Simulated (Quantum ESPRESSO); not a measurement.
**Strain and the band edges of H**

Wanted: volume and shear deformation potentials of H, with elastic constants from the same runs. The cell was relaxed beforehand at this level; its volume lies 7.4 % over that of the starting entry.

Calculated with Quantum ESPRESSO 7.5; DFT PBEsol, scalar-relativistic, plane waves, PseudoDojo stringent norm-conserving pseudopotentials.

### Step 1. Starting point

Symmetry: I4/mmm, No. 139, tetragonal system. The conventional cell has a = 3.405 Å, b = 3.405 Å, c = 4.368 Å, α = 90.00°, β = 90.00°, γ = 90.00°. Nearest to H lie 1 H at 0.76 Å.

Structure file:

```cif
data_structure
_symmetry_space_group_name_H-M 'I4/mmm'
_symmetry_Int_Tables_number 139
_cell_length_a 3.4046
_cell_length_b 3.4046
_cell_length_c 4.3679
_cell_angle_alpha 90.000
_cell_angle_beta 90.000
_cell_angle_gamma 90.000
_cell_volume 50.63
loop_
_atom_site_label
_atom_site_type_symbol
_atom_site_symmetry_multiplicity
_atom_site_Wyckoff_symbol
_atom_site_fract_x
_atom_site_fract_y
_atom_site_fract_z
_atom_site_occupancy
H1 H 4 e 0.00000 0.00000 0.91319 1
```

### Step 2. Ground state

The self-consistent density of the unstrained cell, on which its band runs build.

File scf.in:

```
&CONTROL
  calculation = 'scf'
  prefix      = 'x'
  outdir      = './tmp'
  pseudo_dir  = './pseudo'
  tprnfor     = .true.
  tstress     = .true.
/
&SYSTEM
  ibrav       = 0
  nat         = 2
  ntyp        = 1
  ecutwfc     = 72.0
  occupations = 'fixed'
  nbnd        = 3
/
&ELECTRONS
  conv_thr         = 1.0d-12
  mixing_beta      = 0.7
  electron_maxstep = 100
/
ATOMIC_SPECIES
 H       1.0080  H.upf
CELL_PARAMETERS angstrom
    -1.702294959    1.702294959    2.183943510
     1.702294959   -1.702294959    2.183943510
     1.702294959    1.702294959   -2.183943510
ATOMIC_POSITIONS crystal
 H      0.913190277   0.913190277   0.000000000
 H      0.086809723   0.086809723   0.000000000
K_POINTS automatic
 8 8 8 0 0 0
```

Command:

```sh
$ OMP_NUM_THREADS=1 mpirun -n 4 pw.x -nk 4 -in scf.in > scf.out
```

The log of the run:

```text
Program PWSCF v.7.5

     This program is part of the open-source Quantum ESPRESSO suite
     for quantum simulation of materials; please cite
         "P. Giannozzi et al., J. Phys.:Condens. Matter 21 395502 (2009);
         "P. Giannozzi et al., J. Phys.:Condens. Matter 29 465901 (2017);
         "P. Giannozzi et al., J. Chem. Phys. 152 154105 (2020);
     in publications or presentations arising from this work. More details at

     Message from routine setup:
[...]
Total force =     0.000047     Total SCF correction =     0.000000

     Computing stress (Cartesian axis) and pressure

          total   stress  (Ry/bohr**3)                   (kbar)     P=        0.21
   0.00000107  -0.00000000  -0.00000000            0.16       -0.00       -0.00
  -0.00000000   0.00000107  -0.00000000           -0.00        0.16       -0.00
  -0.00000000  -0.00000000   0.00000207           -0.00       -0.00        0.30

     Writing all to output data dir ./tmp/x.save/ :
     XML data file, charge density, pseudopotentials, collected wavefunctions

   JOB DONE.
[key lines of the parts left out:]
!    total energy              =      -2.29555045 Ry
convergence has been achieved in   7 iterations
```

The job ended after 1.8 s (4 MPI ranks of Arm Neoverse V2, shared host; peak memory 0.08 GiB).

This step gave:

```
free energy                  : -31.23 eV
energy per atom              : -15.62 eV
volume per atom              : 12.66 Å³
pressure                     : 0.02067 GPa
gap on the ground-state mesh : 8.813 eV
```

At this level the gap is 8.81 eV on the k-mesh of the self-consistent run, which can miss the band edges.

### Step 3. Curvature at the band edges

The curvature is taken from levels at small steps around each extremum, in 13 directions and at two step lengths.

File bands.in:

```
&CONTROL
  verbosity = 'high'
  calculation = 'bands'
  prefix      = 'x'
  outdir      = './tmp'
  pseudo_dir  = './pseudo'
/
&SYSTEM
  nbnd = 9
  ibrav       = 0
  nat         = 2
  ntyp        = 1
  ecutwfc     = 72.0
  occupations = 'fixed'
/
&ELECTRONS
  diago_full_acc = .true.
  diago_thr_init = 1.0d-9
  conv_thr         = 1.0d-12
  mixing_beta      = 0.7
  electron_maxstep = 100
/
ATOMIC_SPECIES
 H       1.0080  H.upf
CELL_PARAMETERS angstrom
    -1.702294959    1.702294959    2.183943510
     1.702294959   -1.702294959    2.183943510
     1.702294959    1.702294959   -2.183943510
ATOMIC_POSITIONS crystal
 H      0.913190277   0.913190277   0.000000000
 H      0.086809723   0.086809723   0.000000000
K_POINTS crystal
 212
   0.000000000 -0.500000000  0.000000000 1
  -0.010837146 -0.489162854  0.010837146 1
   0.010837146 -0.510837146  0.010837146 1
   0.013903416 -0.486096584 -0.013903416 1
   0.000000000 -0.500000000  0.015326039 1
  -0.015326039 -0.484673961  0.000000000 1
   0.002168180 -0.482505780 -0.002168180 1
  -0.017494220 -0.502168180  0.017494220 1
      [... 204 more points cut here ...]
```

Command:

```sh
$ OMP_NUM_THREADS=1 mpirun -n 4 pw.x -nk 4 -in bands.in > bands.out
```

The log of the run:

```text
[banner, memory and clock lines left out]
Program PWSCF v.7.5

     Atomic positions and unit cell read from directory:
     ./tmp/x.save/

     Message from routine setup:
     using ibrav=0 with symmetry is DISCOURAGED, use correct ibrav instead

     G-vector sticks info

     bravais-lattice index     =            0
     lattice parameter (alat)  =       6.1424  a.u.
     unit-cell volume          =     170.8314 (a.u.)^3
     number of atoms/cell      =            2
     number of atomic types    =            1
     number of electrons       =         2.00
[...]
k =-0.4567-0.0000-0.3721 (  1764 PWs)   bands (ev):

    -8.6633   0.8566   8.5038  10.0294  11.9828  14.9387  16.3474  16.8471
    24.4774

          k =-0.4774 0.0207-0.3721 (  1762 PWs)   bands (ev):

    -8.6595   0.8553   8.4759   9.9821  12.0446  14.8468  16.5919  16.7077
    24.8314

          k =-0.4774-0.0000-0.3514 (  1764 PWs)   bands (ev):

    -8.6619   0.8595   8.4644  10.0536  11.9925  14.9291  16.1421  17.0674
    24.7069

     [... levels at further points cut ...]
          k = 0.5013 0.4535 0.3482 (  1756 PWs)   bands (ev):

    -8.3348   3.1922   4.4201   5.0401  14.0986  15.9830  19.5233  20.8911
    23.9800

     XML data file, pseudopotentials, collected wavefunctions
```

It took 6.9 s on 4 MPI ranks; peak memory 0.08 GiB; 27 s of CPU time.

Numbers from this step:

| Quantity | Value |
| --- | --- |
| gap | 8.813 eV |
| least direct gap at the extrema | 9.511 eV |

Principal masses from central differences at 0.008 and 0.03 1/Å; none where several bands meet, where no mass tensor could be fitted or where the gap at the point is too small for a parabola; 0.04 and 0.08 1/Å away from Γ, extrapolated to zero step, since the plane-wave count jumps with k. Band extrema:

| band | point | k1 | k2 | k3 | valleys in the zone | degeneracy | E - E_VBM (eV) | direct gap there (eV) | m1 (m_e) | m2 (m_e) | m3 (m_e) | DOS mass of one valley (m_e) | conductivity mass (m_e) | non-parabolicity (1/eV) |
| --- | --- | --- | --- | --- | --- | --- | --- | --- | --- | --- | --- | --- | --- | --- |
| conduction | N | 0 | -0.5 | 0 | 4 | 1 | 8.813 | 9.511 | 0.489 | 1.07 | 1.39 | 0.9 | 0.811 | - |
| conduction | Γ-M 0.81 | 0.4049 | 0.4049 | -0.4049 | 2 | 1 | 9.484 | 9.696 | 1.87 | 2.85 | 2.85 | 2.48 | 2.43 | - |
| valence | M | 0.5 | -0.5 | -0.5 | 1 | 1 | 0 | 9.528 | 1.29 | 6.83 | 6.83 | 3.91 | 2.8 | - |
| valence | P | 0.25 | 0.25 | 0.25 | 2 | 1 | -0.3671 | 11.61 | 3.73 | 3.73 | 10.2 | 5.22 | 4.74 | - |

The refined gap is 8.813 eV, within a few meV of the value on the ground-state mesh.

### Step 4. Ground state of the strained cell: uniform, +1 %

Uniform scaling of the cell gives the volume potentials and the stiffness against it.

The cell differs from the one that the last finished run ended in (a 3.250 → 3.283 Å, b 3.250 → 3.283 Å, c 3.250 → 3.283 Å).

File relax.in:

```
&CONTROL
  calculation   = 'relax'
  prefix        = 'x'
  outdir        = './tmp'
  pseudo_dir    = './pseudo'
  tprnfor       = .true.
  tstress       = .true.
  forc_conv_thr = 1.5d-04
  etot_conv_thr = 1.0d-06
  nstep         = 40
/
&SYSTEM
  ibrav       = 0
  nat         = 2
  ntyp        = 1
  ecutwfc     = 72.0
  occupations = 'fixed'
  nbnd        = 3
/
&ELECTRONS
  conv_thr         = 1.0d-10
  mixing_beta      = 0.7
  electron_maxstep = 100
/
&IONS
/
ATOMIC_SPECIES
 H       1.0080  H.upf
CELL_PARAMETERS angstrom
    -1.719317909    1.719317909    2.205782945
     1.719317909   -1.719317909    2.205782945
     1.719317909    1.719317909   -2.205782945
ATOMIC_POSITIONS crystal
 H      0.913190277   0.913190277   0.000000000
 H      0.086809723   0.086809723   0.000000000
K_POINTS automatic
 6 6 6 0 0 0
```

Command:

```sh
$ OMP_NUM_THREADS=1 mpirun -n 4 pw.x -nk 4 -in relax.in > relax.out
```

The log of the run:

```text
[banner, memory and clock lines left out]
Program PWSCF v.7.5

     Message from routine setup:
     using ibrav=0 with symmetry is DISCOURAGED, use correct ibrav instead

     G-vector sticks info

     bravais-lattice index     =            0
     lattice parameter (alat)  =       6.2038  a.u.
     unit-cell volume          =     176.0077 (a.u.)^3
     number of atoms/cell      =            2
     number of atomic types    =            1
     number of electrons       =         2.00
[...]
Gradient error          =      2.7E-05 Ry/Bohr

     bfgs converged in   4 scf cycles and   3 bfgs steps
     (criteria: energy <  1.0E-06 Ry, force <  1.5E-04 Ry/Bohr)

     End of BFGS Geometry Optimization

     Final energy             =      -2.2955651587 Ry

     File ./tmp/x.bfgs deleted, as requested
Begin final coordinates

ATOMIC_POSITIONS (crystal)
H                0.9140539846        0.9140539846        0.0000000000
H                0.0859460154        0.0859460154       -0.0000000000
End final coordinates

     XML data file, charge density, pseudopotentials, collected wavefunctions
[key lines of the parts left out:]
!    total energy              =      -2.29556516 Ry
convergence has been achieved in   3 iterations
```

Elapsed: 2.3 s, on 4 MPI ranks; peak memory 0.17 GiB.

The steps of the relaxation:

| step | energy less that of the first step (eV) | largest force (eV/Å) |
| --- | --- | --- |
| 1 | 0.0000 | 0.2440 |
| 2 | -0.0008 | 0.0811 |
| 3 | -0.0009 | 0.0019 |
| 4 | -0.0009 | 0.0007 |

A gap read on the k-mesh alone can miss the band edges.

The relaxation ends 0.5 meV an atom lower, with a largest force of 6.9e-4 eV/Å.

### Step 5. Strained cell: uniform, +1 %

The levels at the band extrema in this cell.

File bands.in:

```
&CONTROL
  verbosity = 'high'
  calculation   = 'bands'
  prefix        = 'x'
  outdir        = './tmp'
  pseudo_dir    = './pseudo'
/
&SYSTEM
  nbnd = 7
  ibrav       = 0
  nat         = 2
  ntyp        = 1
  ecutwfc     = 72.0
  occupations = 'fixed'
/
&ELECTRONS
  diago_full_acc = .true.
  diago_thr_init = 1.0d-9
  conv_thr         = 1.0d-10
  mixing_beta      = 0.7
  electron_maxstep = 100
/
ATOMIC_SPECIES
 H       1.0080  H.upf
CELL_PARAMETERS angstrom
    -1.719317909    1.719317909    2.205782945
     1.719317909   -1.719317909    2.205782945
     1.719317909    1.719317909   -2.205782945
ATOMIC_POSITIONS crystal
 H      0.914053985   0.914053985   0.000000000
 H      0.085946015   0.085946015   0.000000000
K_POINTS crystal
 6
   0.500000000  0.000000000  0.500000000 1
   0.000000000  0.500000000  0.000000000 1
   0.500000000  0.000000000  0.000000000 1
   0.000000000  0.500000000  0.500000000 1
  -0.404875945 -0.404875945  0.404875945 1
   0.500000000  0.500000000  0.500000000 1
```

Command:

```sh
$ OMP_NUM_THREADS=1 mpirun -n 4 pw.x -nk 4 -in bands.in > bands.out
```

The log of the run:

```text
[banner, memory and clock lines left out]
Program PWSCF v.7.5

     Atomic positions and unit cell read from directory:
     ./tmp/x.save/

     Message from routine setup:
     using ibrav=0 with symmetry is DISCOURAGED, use correct ibrav instead

     G-vector sticks info

     bravais-lattice index     =            0
     lattice parameter (alat)  =       6.2038  a.u.
     unit-cell volume          =     176.0077 (a.u.)^3
     number of atoms/cell      =            2
     number of atomic types    =            1
     number of electrons       =         2.00
[...]
-8.7063   0.8241   8.2857   9.7628  11.7315  14.6122  16.2396

          k = 0.4774-0.0000 0.3721 (  1818 PWs)   bands (ev):

    -8.7063   0.8241   8.2857   9.7628  11.7315  14.6122  16.2396

          k =-0.0000 0.4774 0.3721 (  1818 PWs)   bands (ev):

    -8.7063   0.8241   8.2857   9.7628  11.7315  14.6122  16.2396

          k = 0.9547 0.4774 0.3721 (  1818 PWs)   bands (ev):

    -8.7063   0.8241   8.2857   9.7628  11.7315  14.6122  16.2396

     [... levels at further points cut ...]
          k = 0.9547 0.9547 0.7442 (  1820 PWs)   bands (ev):

    -8.0463   1.5173   6.9792   7.9375   7.9375  10.0970  21.5226

     XML data file, pseudopotentials, collected wavefunctions
```

Run time: 0.9 s. Hardware: 4 MPI ranks; peak memory 0.17 GiB.

From the highest filled level of the list; bands 1 to 1 are filled. Levels at the listed points:

| k1 | k2 | k3 | band 1 (eV) | band 2 (eV) | band 3 (eV) | band 4 (eV) |
| --- | --- | --- | --- | --- | --- | --- |
| 0.5 | 0 | 0.5 | -0.6601 | 8.87 | 16.33 | 17.81 |
| 0 | 0.5 | 0 | -0.6601 | 8.87 | 16.33 | 17.81 |
| 0.5 | 0 | 0 | -0.6601 | 8.87 | 16.33 | 17.81 |
| 0 | 0.5 | 0.5 | -0.6601 | 8.87 | 16.33 | 17.81 |
| -0.4049 | -0.4049 | 0.4049 | -0.1992 | 9.512 | 16.01 | 16.25 |
| 0.5 | 0.5 | 0.5 | 0 | 9.564 | 15.03 | 15.98 |

### Step 6. Ground state of the strained cell: uniform, -1 %

The same strain reversed: the difference of the two runs gives the linear term.

The cell differs from the one that the last finished run ended in (a 3.283 → 3.218 Å, b 3.283 → 3.218 Å, c 3.283 → 3.218 Å).

relax.in: that of step 4 with these lines changed.

```diff
@@ -29,5 +29,5 @@
 CELL_PARAMETERS angstrom
-    -1.719317909    1.719317909    2.205782945
-     1.719317909   -1.719317909    2.205782945
-     1.719317909    1.719317909   -2.205782945
+    -1.685272009    1.685272009    2.162104075
+     1.685272009   -1.685272009    2.162104075
+     1.685272009    1.685272009   -2.162104075
 ATOMIC_POSITIONS crystal
```

Command:

```sh
$ OMP_NUM_THREADS=1 mpirun -n 4 pw.x -nk 4 -in relax.in > relax.out
```

The log of the run:

```text
[banner, memory and clock lines left out]
Program PWSCF v.7.5

     Message from routine setup:
     using ibrav=0 with symmetry is DISCOURAGED, use correct ibrav instead

     G-vector sticks info

     bravais-lattice index     =            0
     lattice parameter (alat)  =       6.0810  a.u.
     unit-cell volume          =     165.7575 (a.u.)^3
     number of atoms/cell      =            2
     number of atomic types    =            1
     number of electrons       =         2.00
[...]
Gradient error          =      3.2E-05 Ry/Bohr

     bfgs converged in   4 scf cycles and   3 bfgs steps
     (criteria: energy <  1.0E-06 Ry, force <  1.5E-04 Ry/Bohr)

     End of BFGS Geometry Optimization

     Final energy             =      -2.2955288326 Ry

     File ./tmp/x.bfgs deleted, as requested
Begin final coordinates

ATOMIC_POSITIONS (crystal)
H                0.9123084089        0.9123084089       -0.0000000000
H                0.0876915911        0.0876915911       -0.0000000000
End final coordinates

     XML data file, charge density, pseudopotentials, collected wavefunctions
[key lines of the parts left out:]
!    total energy              =      -2.29552883 Ry
convergence has been achieved in   3 iterations
```

Elapsed: 2.5 s, on 4 MPI ranks; peak memory 0.17 GiB; 9.4 s of CPU time.

Relaxation path:

| step | energy less that of the first step (eV) | largest force (eV/Å) |
| --- | --- | --- |
| 1 | 0.0000 | 0.2574 |
| 2 | -0.0008 | 0.0958 |
| 3 | -0.0010 | 0.0023 |
| 4 | -0.0010 | 0.0008 |

The relaxation ends 0.5 meV an atom lower, with a largest force of 8.1e-4 eV/Å.

### Step 7. Strained cell: uniform, -1 %

bands.in: that of step 5 with these lines changed.

```diff
@@ -25,8 +25,8 @@
 CELL_PARAMETERS angstrom
-    -1.719317909    1.719317909    2.205782945
-     1.719317909   -1.719317909    2.205782945
-     1.719317909    1.719317909   -2.205782945
+    -1.685272009    1.685272009    2.162104075
+     1.685272009   -1.685272009    2.162104075
+     1.685272009    1.685272009   -2.162104075
 ATOMIC_POSITIONS crystal
- H      0.914053985   0.914053985   0.000000000
- H      0.085946015   0.085946015   0.000000000
+ H      0.912308409   0.912308409   0.000000000
+ H      0.087691591   0.087691591   0.000000000
 K_POINTS crystal
```

Command:

```sh
$ OMP_NUM_THREADS=1 mpirun -n 4 pw.x -nk 4 -in bands.in > bands.out
```

The log of the run:

```text
[banner, memory and clock lines left out]
Program PWSCF v.7.5

     Atomic positions and unit cell read from directory:
     ./tmp/x.save/

     Message from routine setup:
     using ibrav=0 with symmetry is DISCOURAGED, use correct ibrav instead

     G-vector sticks info

     bravais-lattice index     =            0
     lattice parameter (alat)  =       6.0810  a.u.
     unit-cell volume          =     165.7575 (a.u.)^3
     number of atoms/cell      =            2
     number of atomic types    =            1
     number of electrons       =         2.00
[...]
-8.6137   0.8761   8.7555  10.2579  12.2844  15.2094  16.9164

          k = 0.4774-0.0000 0.3721 (  1724 PWs)   bands (ev):

    -8.6137   0.8761   8.7555  10.2579  12.2844  15.2094  16.9164

          k =-0.0000 0.4774 0.3721 (  1724 PWs)   bands (ev):

    -8.6137   0.8761   8.7555  10.2579  12.2844  15.2094  16.9164

          k = 0.9547 0.4774 0.3721 (  1724 PWs)   bands (ev):

    -8.6137   0.8761   8.7555  10.2579  12.2844  15.2094  16.9164

     [... levels at further points cut ...]
          k = 0.9547 0.9547 0.7442 (  1700 PWs)   bands (ev):

    -7.8761   1.6139   7.2577   8.3052   8.3052  10.5069  22.5273

     XML data file, pseudopotentials, collected wavefunctions
```

Elapsed: 0.91 s, on 4 MPI ranks; peak memory 0.17 GiB; 3.2 s of CPU time.

From the highest filled level of the list; bands 1 to 1 are filled. Levels at the listed points:

| k1 | k2 | k3 | band 1 (eV) | band 2 (eV) | band 3 (eV) | band 4 (eV) |
| --- | --- | --- | --- | --- | --- | --- |
| 0.5 | 0 | 0.5 | -0.7376 | 8.752 | 16.63 | 18.13 |
| 0 | 0.5 | 0 | -0.7376 | 8.752 | 16.63 | 18.13 |
| 0.5 | 0 | 0 | -0.7376 | 8.752 | 16.63 | 18.13 |
| 0 | 0.5 | 0.5 | -0.7376 | 8.752 | 16.63 | 18.13 |
| -0.4049 | -0.4049 | 0.4049 | -0.2266 | 9.455 | 16.17 | 16.46 |
| 0.5 | 0.5 | 0.5 | 0 | 9.49 | 15.13 | 16.18 |

### Step 8. Ground state of the strained cell: along x, +1 %

A stretch along x gives the potentials and stresses for that axis.

The cell differs from the one that the last finished run ended in (a 3.218 → 3.259 Å, b 3.218 → 3.259 Å, c 3.218 → 3.259 Å, α 116.8 → 116.3°, γ 95.6 → 95.9°).

relax.in: that of step 6 with these lines changed.

```diff
@@ -29,5 +29,5 @@
 CELL_PARAMETERS angstrom
-    -1.685272009    1.685272009    2.162104075
-     1.685272009   -1.685272009    2.162104075
-     1.685272009    1.685272009   -2.162104075
+    -1.719317909    1.702294959    2.183943510
+     1.719317909   -1.702294959    2.183943510
+     1.719317909    1.702294959   -2.183943510
 ATOMIC_POSITIONS crystal
```

Command:

```sh
$ OMP_NUM_THREADS=1 mpirun -n 4 pw.x -nk 4 -in relax.in > relax.out
```

The log of the run:

```text
[banner, memory and clock lines left out]
Program PWSCF v.7.5

     Message from routine setup:
     using ibrav=0 with symmetry is DISCOURAGED, use correct ibrav instead

     G-vector sticks info

     bravais-lattice index     =            0
     lattice parameter (alat)  =       6.1593  a.u.
     unit-cell volume          =     172.5397 (a.u.)^3
     number of atoms/cell      =            2
     number of atomic types    =            1
     number of electrons       =         2.00
[...]
Energy error            =      3.7E-10 Ry
     Gradient error          =      1.4E-05 Ry/Bohr

     bfgs converged in   1 scf cycles and   0 bfgs steps
     (criteria: energy <  1.0E-06 Ry, force <  1.5E-04 Ry/Bohr)

     End of BFGS Geometry Optimization

     Final energy             =      -2.2955553738 Ry
Begin final coordinates

ATOMIC_POSITIONS (crystal)
H                0.9131902770        0.9131902770       -0.0000000000
H                0.0868097230        0.0868097230        0.0000000000
End final coordinates

     XML data file, charge density, pseudopotentials, collected wavefunctions
[key lines of the parts left out:]
!    total energy              =      -2.29555537 Ry
convergence has been achieved in   6 iterations
```

Elapsed: 1.5 s, on 4 MPI ranks; peak memory 0.17 GiB; 5.5 s of CPU time.

Hardly anything moved in the relaxation; the energy changed by under 0.2 meV an atom.

(Continued in part 2 of 2.)

[Launcher and loader lines and one remark on files are left out of these logs.]

[Logs are printed without paths, hosts, clocks, repeated set-up lines and the standing remarks that a program may print on its own settings, such as how far it seeks lower states.]

[Hosts, paths, dates, database ids (printed as entryN), source tags and the programs' standing remarks are cut or masked in the printed files.]
